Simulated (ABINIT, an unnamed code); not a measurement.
# Na2H6Pt (Fm-3m): G0W0 on several meshes in ABINIT, part 2 of 2

How does the mesh move the gap of Na2H6Pt (Fm-3m)?

ABINIT 10.8.3.22 (patched build); LDA and many-body steps on it, plane waves. Known limits of the many-body steps: not at the basis limit; no spin polarisation; d states lean on the start; no spin-orbit coupling; coarse k mesh.

So far. Step 4 (2×2×2): The gap on the mesh goes from 3.34 eV to 5.55 eV, a correction of +2.21 eV. Step 5 (Empty states on the mesh, 4×4×4 mesh, 92 bands): On this mesh the gap is 3.337 eV.

### Step 7. 4×4×4

This step: G0W0 on LDA, plane waves, norm-conserving pseudopotentials.

run.abi

```
acell 3*1.0 Angstrom
rprim 
  0.000000000000 3.629315950000 3.629315950000
  3.629315950000 0.000000000000 3.629315950000
  3.629315950000 3.629315950000 0.000000000000
ntypat 3
znucl 11 1 78
natom 9
typat 1 1 2 2 2 2 2 2 3
xred 
  0.750000000000 0.750000000000 0.750000000000
  0.250000000000 0.250000000000 0.250000000000
  0.774464350000 0.774464350000 0.225535650000
  0.225535650000 0.774464350000 0.225535650000
  0.774464350000 0.225535650000 0.225535650000
  0.225535650000 0.225535650000 0.774464350000
  0.774464350000 0.225535650000 0.774464350000
  0.225535650000 0.774464350000 0.774464350000
  0.000000000000 0.000000000000 0.000000000000
pp_dirpath "pseudos"
pseudos "Na.upf, H.upf, Pt.upf"
ecut 38
ngkpt 4 4 4
nshiftk 1
shiftk 0 0 0
kptopt 1
chksymbreak 0
istwfk *1
occopt 1
irdwfk 1
optdriver 4
nband 84
gwcalctyp 0
ecutsigx 38
symsigma 1
nkptgw 3
kptgw 
  -0.2500000000 0.2500000000 0.0000000000
  0.5000000000 0.5000000000 0.0000000000
  0.0000000000 0.0000000000 0.0000000000
bdgw 
  20 23
  20 23
  19 24
ecuteps 4.2
irdscr 1
ppmodel 1
indata_prefix "in"
outdata_prefix "out"
tmpdata_prefix "tmp"
```

Command:

```bash
abinit run.abi > log
```

Numbers of over 12 decimals in the logs are rounded to 6 here.

The program printed:

```text
.Version 10.8.3.22 of ABINIT. v10.8.2 released Aug 2026.

 Symmetries : space group Fm -3 m (#225); Bravais cF (face-center cubic)
[... echo of the input left out ...]
== DATASET  1 ==================================================================
-   mpi_nproc: 1, omp_nthreads: -1 (-1 if OMP is not activated)

--- !DatasetInfo
iteration_state: {dtset: 1, }
dimensions: {natom: 9, nkpt: 8, mband: 84, nsppol: 1, nspinor: 1, nspden: 1, mpw: 7261, }
cutoff_energies: {ecut:  38.0, pawecutdg:  -1.0, }
electrons: {nelect:   4.20000000E+01, charge:   0.00000000E+00, occopt:   1.00000000E+00, tsmear:   1.00000000E-02, }

 SIGMA: Calculation of the GW corrections

 Based on a program developped by R.W. Godby, V. Olevano, G. Onida, and L. Reining.
 Incorporated in ABINIT by V. Olevano, G.-M. Rignanese, and M. Torrent.
.Using double precision arithmetic ; gwpc =  8

[... cell and pseudopotentials left out ...]
--------------------------------------------------------------------------------

 ==== K-mesh for the wavefunctions ====
 Number of points in the irreducible wedge :     8
[... list of points left out ...]
 Together with 48 symmetry operations and time-reversal symmetry
 yields    64 points in the full Brillouin Zone.

 ==== Q-mesh for screening function ====
 Number of points in the irreducible wedge :     8
[... list of points left out ...]
 Together with 48 symmetry operations and time-reversal symmetry
 yields    64 points in the full Brillouin Zone.

 vcoul_init : cutoff-mode = AUXILIARY_FUNCTION
 q-points for optical limit:   1
     1)      0.000010    0.000020    0.000030
 setmesh: FFT mesh size selected  =    54x   54x   54
          total number of points  =       157464

 Number of electrons calculated from density =   42.0000; Expected =   42.0000
[...]
number of plane-waves for wavefunctions          7239
 number of bands                                    84
 number of q-points in IBZ                           8
 number of frequencies                               2
 number of real frequencies                          1
 number of imag frequencies                          1

 matrix elements of self-energy operator (all in [eV])

 Perturbative Calculation

--- !SelfEnergy_ee
iteration_state: {dtset: 1, }
kpoint     : [  -0.250,    0.250,    0.000, ]
spin       : 1
KS_gap     :    5.313
QP_gap     :    7.725
Delta_QP_KS:    2.412
data: !SigmaeeData |
     Band     E0 <VxcDFT>   SigX SigC(E0)      Z dSigC/dE  Sig(E)    E-E0       E
       20  -0.453 -13.604 -17.388   2.594   0.806  -0.240 -14.563  -0.959  -1.412
       21   0.273 -12.049 -15.297   1.976   0.814  -0.228 -13.085  -1.036  -0.763
       22   5.586 -11.961  -7.696  -2.613   0.833  -0.201 -10.585   1.376   6.962
[...]
--- !SelfEnergy_ee
iteration_state: {dtset: 1, }
kpoint     : [   0.500,    0.500,    0.000, ]
spin       : 1
KS_gap     :    4.115
QP_gap     :    6.535
Delta_QP_KS:    2.420
data: !SigmaeeData |
     Band     E0 <VxcDFT>   SigX SigC(E0)      Z dSigC/dE  Sig(E)    E-E0       E
[...]
--- !SelfEnergy_ee
iteration_state: {dtset: 1, }
kpoint     : [   0.000,    0.000,    0.000, ]
spin       : 1
KS_gap     :    5.839
QP_gap     :    8.233
Delta_QP_KS:    2.394
data: !SigmaeeData |
     Band     E0 <VxcDFT>   SigX SigC(E0)      Z dSigC/dE  Sig(E)    E-E0       E
[...]
23   7.578 -14.647  -9.696  -2.833   0.816  -0.226 -12.919   1.728   9.306
       24   7.578 -14.647  -9.696  -2.833   0.816  -0.226 -12.919   1.728   9.306

== END DATASET(S) ==============================================================
================================================================================

 -outvars: echo values of variables after computation  --------
           etotal      0.0000000000E+00
            nband          84
             nkpt           8
          spgroup         225
 [... the other variables as echoed above ...]

 Calculation completed.
```

Numbers from this step:

- G0W0 gap on the points computed: 5.657 eV
- starting gap on the mesh: 3.337 eV
- k of the valence top: -0.25, 0.25, 0
- k of the conduction bottom: 0.5, 0.5, 0
- Z at the valence top: 0.814
- Z at the conduction bottom: 0.836
- least direct G0W0 gap on the computed points: 6.535 eV

Against G0W0 in ABINIT (2×2×2 mesh, 84 bands, screening to 114.3 eV, Godby-Needs plasmon pole), the gap moves by +0.109 eV.

### Step 8. Side by side

```tsv
run	mesh	bands	screening cutoff (eV)	DFT gap (eV)	gap on the mesh (eV)	direct (eV)	ε∞ used
2×2×2	2×2×2	84	114.3	3.341	5.548	6.401	4.11
4×4×4	4×4×4	84	114.3	3.337	5.657	6.535	3.30
```

### Step 9. What came out

| Property | Result |
| --- | --- |
| 2×2×2 | 5.548 eV |
| 4×4×4 | 5.657 eV |
| known limits | not at the basis limit; no spin polarisation; d states lean on the start; no spin-orbit coupling; coarse k mesh |

4×4×4: +0.109 eV against 2×2×2. Bands and cutoff are finite, so the gap is not at the basis limit. The miss can reach some tenths of an eV and take either sign; the mesh is an error of its own. A denser mesh or path gives a starting gap of 3.28 eV: the GW mesh misses a band edge, so its gaps are not the fundamental one. The 2×2×2 mesh is coarse for this cell, which bears on the long-range parts of exchange and screening. The runs have no spin polarisation. For a closed low-spin shell that is the natural state; where a d or f shell is open it is a constraint, and the gap is then not the crystal's own. With d states at the gap, one-shot GW leans hard on its start. The many-body steps are scalar-relativistic: spin-orbit coupling is not in them.

[Paths, hosts, dates, memory and timing lines, banners, echoed tables and standing remarks are left out of the program output.]

[Logs are printed without paths, hosts, clocks, repeated set-up lines and the standing remarks that a program may print on its own settings, such as how far it seeks lower states.]

[Runs of the session that timed out or met a known fault of the program may be left out.]

[Hosts, paths, dates, database ids (printed as entryN), source tags and the programs' standing remarks are cut or masked in the printed files.]

[G0W0 gaps are taken among the corrected bands and points alone; a level outside them can change the order at an edge.]

[Where the unnamed code stands beside ABINIT at settings called matched, ABINIT's density can come from a denser mesh and the files from another edition; pairs whose starting gaps differed by over 0.03 eV were left out, so agreement reads better than it is.]
